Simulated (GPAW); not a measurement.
## A GW run on AlP (F-43m) in GPAW, with inputs changed

Aim: change inputs of a GW run on AlP (F-43m) and see what moves.

Calculated with GPAW 26.7.0; PBE and many-body steps on it, plane waves.

The database entry behind the starting cell differs from later determinations by our own check (0.1 to 0.3 % short, probably kX units), so it need not match the best structure at ambient conditions.

## (1) Set-up

Symmetry: F-43m, No. 216, cubic system. Conventional cell: a = 5.451 Å, b = 5.451 Å, c = 5.451 Å, α = 90.00°, β = 90.00°, γ = 90.00°. Al has 4 P at 2.36 Å nearest. P has 4 Al at 2.36 Å nearest. Farther neighbours are not listed.

Coordinates:

```xyz
2
Lattice="0.0000 2.7255 2.7255 2.7255 0.0000 2.7255 2.7255 2.7255 0.0000" Properties=species:S:1:pos:R:3 pbc="T T T"
Al    0.0000    0.0000    0.0000
P     1.3627    1.3627    1.3627
```

The cell and positions come from the Crystallography Open Database and are kept as given unless a step says otherwise.

## (2) Base

This step: GPAW 26.7.0; G0W0 on PBE, plane waves, PAW.

G0W0 replaces the xc potential by the self-energy, built once from these orbitals. Only a window of levels is corrected, while the sums run over the empty bands that the input names.

File run.py:

```python
import json
import numpy as np
from gpaw.mpi import world
from gpaw.response.g0w0 import G0W0

gw = G0W0('full.gpw',
    filename='gw',
    kpts=[0, 5],
    bands=(2, 6),
    ecut=75,
    nbands=59,
    integrate_gamma='WS',
    ppa=True)
gw.calculate()
res = {mode: {k: v for k, v in r.items() if k != 'sigma_eskwn'}
       for mode, r in gw.all_results.items()}

if world.rank == 0:
    with open('result.json', 'w') as f:
        json.dump(res, f, default=lambda x: x.tolist())
```

Started as:

```console
> mpirun -n 4 gpaw python run.py
```

Numbers of over 12 decimals in the logs are rounded to 6 here.

Output:

```text
Using integrator: PointIntegrator
FrequencyGridDescriptor(from 0.000+0.000j to 0.000+27.211j eV, 2 points)
Nonperiodic BCs:  [False False False]
Using integrator: PointIntegrator
FrequencyGridDescriptor(from 0.000+0.000j to 0.000+27.211j eV, 2 points)
Nonperiodic BCs:  [False False False]
  ___  _ _ _
 |   || | | |
 | | || | | |
 |__ ||_____|
 |___|

BZ k-points: Symmetries present (total): 24

  [... matrices ...]
64 k-points: 4 x 4 x 4 Monkhorst-Pack grid + [1/8,1/8,1/8]
8 k-points in the irreducible part of the Brillouin zone
       k-points in crystal coordinates                weights
   0:     0.00000000    0.00000000    0.00000000          1/64
   1:     0.25000000    0.25000000    0.00000000          6/64
   2:     0.25000000    0.25000000    0.25000000          8/64
   3:     0.50000000    0.25000000   -0.25000000          6/64
   4:     0.50000000    0.25000000    0.25000000         12/64
   5:     0.50000000    0.50000000    0.00000000          3/64
   6:     0.50000000    0.50000000    0.25000000         24/64
   7:     0.50000000    0.50000000    0.50000000          4/64

Distributing spins, k-points and bands (1 x 2 x 4) over 4 processes
Number of blocks: 1

Quasi particle states:
k-points (IBZ indices): [0, 5]
Band range: (2, 6)
  [... matrices ...]
Computational parameters:
Plane wave cut-off: 75 eV
Number of bands: 59
Coulomb cutoff: None
Broadening: 0.1 eV

fxc modes: GW
Kernel: RPA
Using Godby-Needs plasmon-pole approximation:
  Fitting energy: i*E0, E0 = 1.000 Hartree
Summing all q:

Calculating screened Coulomb potential
No Coulomb truncation
FrequencyGridDescriptor(from 0.000+0.000j to 0.000+27.211j eV, 2 points)
Removing empty qpoint cache files...

Calculating chi0 body with:
    Ground state adapter containing:
    Number of spins: 1
    Number of kpoints: 64
    Number of irreducible kpoints: 8
    Number of completely occupied states: 4
    Number of partially occupied states: 4
    Occupied states memory: 0.48828125 M / cpu

    Linear response parametrization:
    q_c: [0.0, 0.0, 0.0]
    Number of frequency points: 2
    Planewave cutoff: 75.0
    Number of bands: 59
    Number of planewaves: 59
    Broadening (eta): 1e-06
    comm.size: 4
    kncomm.size: 4
    blockcomm.size: 1

    Memory estimate of potentially large arrays:
        chi0_wGG: 0.106232 M / cpu
Integrating chi0 body.

Symmetries of q_c:
    Direct symmetries (Uq -> q): 24
    Indirect symmetries (TUq -> q): 24
In total 48 allowed symmetries.

  [... matrices ...]
8 groups of equivalent kpoints. 87.5% reduction.

Integral kind: response function
Integrating chi0 head and wings.

Symmetries of q_c:
    Direct symmetries (Uq -> q): 24
    Indirect symmetries (TUq -> q): 24
In total 48 allowed symmetries.

  [... matrices ...]
8 groups of equivalent kpoints. 87.5% reduction.

Integral kind: response function wings

Calculating chi0 body with:
    Ground state adapter containing:
    Number of spins: 1
    Number of kpoints: 64
    Number of irreducible kpoints: 8
    Number of completely occupied states: 4
    Number of partially occupied states: 4
    Occupied states memory: 0.48828125 M / cpu

    Linear response parametrization:
[... the further q-points ...]

Results:
f:      Occupation numbers
eps:     KS-eigenvalues [eV]
vxc:     KS vxc [eV]
exx:     Exact exchange [eV]
sigma:   Self-energies [eV]
dsigma:  Self-energy derivatives
Z:       Renormalization factors
qp:      QP-energies [eV]

k-point 0 (0): (0.000, 0.000, 0.000)                GW
band       f     eps     vxc     exx   sigma  dsigma       Z      qp
                                                                   GW
   2   1.000   4.297 -13.851 -15.979   1.588  -0.287   0.777   3.877
   3   1.000   4.297 -13.851 -15.979   1.588  -0.287   0.777   3.877
   4   0.000   7.640 -13.138  -8.504  -4.018  -0.265   0.790   8.128
   5   0.000   8.862 -11.168  -6.390  -4.127  -0.271   0.787   9.374

k-point 1 (5): (0.500, 0.500, 0.000)                GW
band       f     eps     vxc     exx   sigma  dsigma       Z      qp
                                                                   GW
   2   1.000   2.182 -12.730 -15.725   2.198  -0.307   0.765   1.572
   3   1.000   2.182 -12.730 -15.725   2.198  -0.307   0.765   1.572
   4   0.000   5.864  -9.102  -5.291  -3.589  -0.246   0.802   6.043
   5   0.000   6.763 -10.198  -6.098  -3.663  -0.252   0.798   7.113
```

Elapsed: 8.6 s, on 4 MPI ranks of Arm Neoverse V1, shared host; peak memory 0.98 GiB; 34 s of CPU time.

This step gave:

```yaml
g0w0_gap_on_the_points_computed: 2.166 eV
least_direct_g0w0_gap_on_the_computed_points: 4.250 eV
z_at_the_valence_top: 0.7769
z_at_the_conduction_bottom: 0.8024
starting_gap_on_the_mesh: 1.567 eV
k_of_the_valence_top: 0, 0, 0
k_of_the_conduction_bottom: 0.5, 0.5, 0
```

The gap on the mesh goes from 1.57 eV to 2.17 eV, a correction of +0.60 eV.

## (3) Treatment of q = 0

Changes to run.py since step 2:

```diff
@@ -9,5 +9,5 @@
     bands=(2, 6),
-    ecut=75,
-    nbands=59,
-    integrate_gamma='WS',
+    ecut=100,
+    nbands=91,
+    integrate_gamma='1BZ',
     ppa=True)
```

Started as:

```console
> mpirun -n 4 gpaw python run.py
```

Output:

```text
Using integrator: PointIntegrator
FrequencyGridDescriptor(from 0.000+0.000j to 0.000+27.211j eV, 2 points)
Nonperiodic BCs:  [False False False]
Using integrator: PointIntegrator
FrequencyGridDescriptor(from 0.000+0.000j to 0.000+27.211j eV, 2 points)
Nonperiodic BCs:  [False False False]
  ___  _ _ _
 |   || | | |
 | | || | | |
 |__ ||_____|
 |___|

BZ k-points: Symmetries present (total): 24

  [... matrices ...]
64 k-points: 4 x 4 x 4 Monkhorst-Pack grid + [1/8,1/8,1/8]
8 k-points in the irreducible part of the Brillouin zone
       k-points in crystal coordinates                weights
   0:     0.00000000    0.00000000    0.00000000          1/64
   1:     0.25000000    0.25000000    0.00000000          6/64
   2:     0.25000000    0.25000000    0.25000000          8/64
[...]
6:     0.50000000    0.50000000    0.25000000         24/64
   7:     0.50000000    0.50000000    0.50000000          4/64

Distributing spins, k-points and bands (1 x 2 x 4) over 4 processes
Number of blocks: 1

Quasi particle states:
k-points (IBZ indices): [0, 5]
Band range: (2, 6)
  [... matrices ...]
Computational parameters:
Plane wave cut-off: 100 eV
Number of bands: 91
Coulomb cutoff: None
Broadening: 0.1 eV

fxc modes: GW
Kernel: RPA
Using Godby-Needs plasmon-pole approximation:
  Fitting energy: i*E0, E0 = 1.000 Hartree
Summing all q:

Calculating screened Coulomb potential
No Coulomb truncation
FrequencyGridDescriptor(from 0.000+0.000j to 0.000+27.211j eV, 2 points)
Removing empty qpoint cache files...

Calculating chi0 body with:
    Ground state adapter containing:
    Number of spins: 1
    Number of kpoints: 64
    Number of irreducible kpoints: 8
    Number of completely occupied states: 4
    Number of partially occupied states: 4
[...]
Number of frequency points: 2
    Planewave cutoff: 100.0
    Number of bands: 91
    Number of planewaves: 89
    Broadening (eta): 1e-06
    comm.size: 4
    kncomm.size: 4
    blockcomm.size: 1

    Memory estimate of potentially large arrays:
        chi0_wGG: 0.241730 M / cpu
Integrating chi0 body.

Symmetries of q_c:
    Direct symmetries (Uq -> q): 24
    Indirect symmetries (TUq -> q): 24
In total 48 allowed symmetries.

  [... matrices ...]
8 groups of equivalent kpoints. 87.5% reduction.

Integral kind: response function
Integrating chi0 head and wings.

Symmetries of q_c:
    Direct symmetries (Uq -> q): 24
    Indirect symmetries (TUq -> q): 24
In total 48 allowed symmetries.

  [... matrices ...]
8 groups of equivalent kpoints. 87.5% reduction.

Integral kind: response function wings

Calculating chi0 body with:
    Ground state adapter containing:
    Number of spins: 1
    Number of kpoints: 64
    Number of irreducible kpoints: 8
    Number of completely occupied states: 4
    Number of partially occupied states: 4
    Occupied states memory: 0.48828125 M / cpu

    Linear response parametrization:
[... the further q-points ...]

Results:
f:      Occupation numbers
eps:     KS-eigenvalues [eV]
vxc:     KS vxc [eV]
exx:     Exact exchange [eV]
sigma:   Self-energies [eV]
dsigma:  Self-energy derivatives
Z:       Renormalization factors
qp:      QP-energies [eV]

k-point 0 (0): (0.000, 0.000, 0.000)                GW
band       f     eps     vxc     exx   sigma  dsigma       Z      qp
                                                                   GW
   2   1.000   4.297 -13.851 -15.979   1.342  -0.288   0.776   3.688
   3   1.000   4.297 -13.851 -15.979   1.342  -0.288   0.776   3.687
   4   0.000   7.640 -13.138  -8.504  -4.157  -0.266   0.790   8.017
[...]
k-point 1 (5): (0.500, 0.500, 0.000)                GW
band       f     eps     vxc     exx   sigma  dsigma       Z      qp
                                                                   GW
[...]
4   0.000   5.864  -9.102  -5.291  -3.648  -0.245   0.803   5.995
   5   0.000   6.763 -10.198  -6.098  -3.733  -0.252   0.799   7.057
```

It took 3.2 min on 4 MPI ranks; peak memory 1.1 GiB; 13 min of CPU time.

Numbers from this step:

```
G0W0 gap on the points computed              : 2.308 eV
least direct G0W0 gap on the computed points : 4.329 eV
Z at the valence top                         : 0.7761
Z at the conduction bottom                   : 0.8030
starting gap on the mesh                     : 1.567 eV
k of the valence top                         : 0, 0, 0
k of the conduction bottom                   : 0.5, 0.5, 0
```

Against G0W0 in GPAW (4×4×4 mesh, 59 bands, screening to 75 eV, Godby-Needs plasmon pole), the gap moves by +0.142 eV.

## (4) No empty band in the sums

Changes to run.py since step 3:

```diff
@@ -10,4 +10,4 @@
     ecut=100,
-    nbands=91,
-    integrate_gamma='1BZ',
+    nbands=4,
+    integrate_gamma='WS',
     ppa=True)
```

Started as:

```console
> mpirun -n 4 gpaw python run.py
```

Output:

```text
Using integrator: PointIntegrator
FrequencyGridDescriptor(from 0.000+0.000j to 0.000+27.211j eV, 2 points)
Nonperiodic BCs:  [False False False]
Using integrator: PointIntegrator
FrequencyGridDescriptor(from 0.000+0.000j to 0.000+27.211j eV, 2 points)
Nonperiodic BCs:  [False False False]
  ___  _ _ _
 |   || | | |
 | | || | | |
 |__ ||_____|
 |___|

BZ k-points: Symmetries present (total): 24

  [... matrices ...]
64 k-points: 4 x 4 x 4 Monkhorst-Pack grid + [1/8,1/8,1/8]
8 k-points in the irreducible part of the Brillouin zone
       k-points in crystal coordinates                weights
   0:     0.00000000    0.00000000    0.00000000          1/64
   1:     0.25000000    0.25000000    0.00000000          6/64
   2:     0.25000000    0.25000000    0.25000000          8/64
[...]
6:     0.50000000    0.50000000    0.25000000         24/64
   7:     0.50000000    0.50000000    0.50000000          4/64

Distributing spins, k-points and bands (1 x 2 x 4) over 4 processes
Number of blocks: 1

Quasi particle states:
k-points (IBZ indices): [0, 5]
Band range: (2, 6)
  [... matrices ...]
Computational parameters:
Plane wave cut-off: 100 eV
Number of bands: 4
Coulomb cutoff: None
Broadening: 0.1 eV

fxc modes: GW
Kernel: RPA
Using Godby-Needs plasmon-pole approximation:
  Fitting energy: i*E0, E0 = 1.000 Hartree
Summing all q:

Calculating screened Coulomb potential
No Coulomb truncation
FrequencyGridDescriptor(from 0.000+0.000j to 0.000+27.211j eV, 2 points)
Removing empty qpoint cache files...

Calculating chi0 body with:
    Ground state adapter containing:
    Number of spins: 1
    Number of kpoints: 64
    Number of irreducible kpoints: 8
    Number of completely occupied states: 4
    Number of partially occupied states: 4
[...]
Number of frequency points: 2
    Planewave cutoff: 100.0
    Number of bands: 4
    Number of planewaves: 89
    Broadening (eta): 1e-06
    comm.size: 4
    kncomm.size: 4
    blockcomm.size: 1

    Memory estimate of potentially large arrays:
        chi0_wGG: 0.241730 M / cpu
Integrating chi0 body.

Symmetries of q_c:
    Direct symmetries (Uq -> q): 24
    Indirect symmetries (TUq -> q): 24
In total 48 allowed symmetries.

  [... matrices ...]
8 groups of equivalent kpoints. 87.5% reduction.

Integral kind: response function
Integrating chi0 head and wings.

Symmetries of q_c:
    Direct symmetries (Uq -> q): 24
    Indirect symmetries (TUq -> q): 24
In total 48 allowed symmetries.

  [... matrices ...]
8 groups of equivalent kpoints. 87.5% reduction.

Integral kind: response function wings

Calculating chi0 body with:
    Ground state adapter containing:
    Number of spins: 1
    Number of kpoints: 64
    Number of irreducible kpoints: 8
    Number of completely occupied states: 4
    Number of partially occupied states: 4
    Occupied states memory: 0.48828125 M / cpu

    Linear response parametrization:
[... the further q-points ...]

Results:
f:      Occupation numbers
eps:     KS-eigenvalues [eV]
vxc:     KS vxc [eV]
exx:     Exact exchange [eV]
sigma:   Self-energies [eV]
dsigma:  Self-energy derivatives
Z:       Renormalization factors
qp:      QP-energies [eV]

k-point 0 (0): (0.000, 0.000, 0.000)                GW
band       f     eps     vxc     exx   sigma  dsigma       Z      qp
                                                                   GW
   2   1.000   4.297 -13.851 -15.979     nan     nan     nan     nan
   3   1.000   4.297 -13.851 -15.979     nan     nan     nan     nan
   4   0.000   7.640 -13.138  -8.504     nan     nan     nan     nan
[...]
k-point 1 (5): (0.500, 0.500, 0.000)                GW
band       f     eps     vxc     exx   sigma  dsigma       Z      qp
                                                                   GW
[...]
4   0.000   5.864  -9.102  -5.291     nan     nan     nan     nan
   5   0.000   6.763 -10.198  -6.098     nan     nan     nan     nan
```

The job ended after 5.1 s (4 MPI ranks; peak memory 0.89 GiB).

The run ended normally, though the input holds a fault or crude settings.

The fault put into this input: no empty band in the sums.

## (5) The runs together

Times are wall times on 4 MPI ranks of Arm Neoverse V1, shared host, good to a factor of about two.

```csv
run,mesh,bands,screening cutoff (eV),DFT gap (eV),gap on the mesh (eV),direct (eV),time
base,4×4×4,59,75,1.567,2.166,4.250,8.6 s
treatment of q = 0,4×4×4,91,100,1.567,2.308,4.329,3.2 min
```

## (6) What came out

| Item | Value |
| --- | --- |
| base | 2.166 eV |
| treatment of q = 0 | 2.308 eV |
| known limits | not at the basis limit; coarse k mesh |

**Reading.** Treatment of q = 0: +0.142 eV against base (keys changed: ecut_chi, nbands and integrate_gamma; the shift is their joint effect). Bands and cutoff are finite, so the gap is not at the basis limit. The miss can reach some tenths of an eV and take either sign; the mesh is an error of its own. These stock PAW sets were not made for GW. In the G0W0 runs levels were corrected at 2 k points alone, so a gap called «on the mesh» is the least over those, and an edge elsewhere would be missed. The 4×4×4 mesh is coarse for this cell, which bears on the long-range parts of exchange and screening.

[Paths, hosts, dates, memory and timing lines, banners, echoed tables and standing remarks are left out of the program output.]

[Logs are printed without paths, hosts, clocks, repeated set-up lines and the standing remarks that a program may print on its own settings, such as how far it seeks lower states.]

[Runs of the session that timed out or met a known fault of the program may be left out.]

[Hosts, paths, dates, database ids (printed as entryN), source tags and the programs' standing remarks are cut or masked in the printed files.]
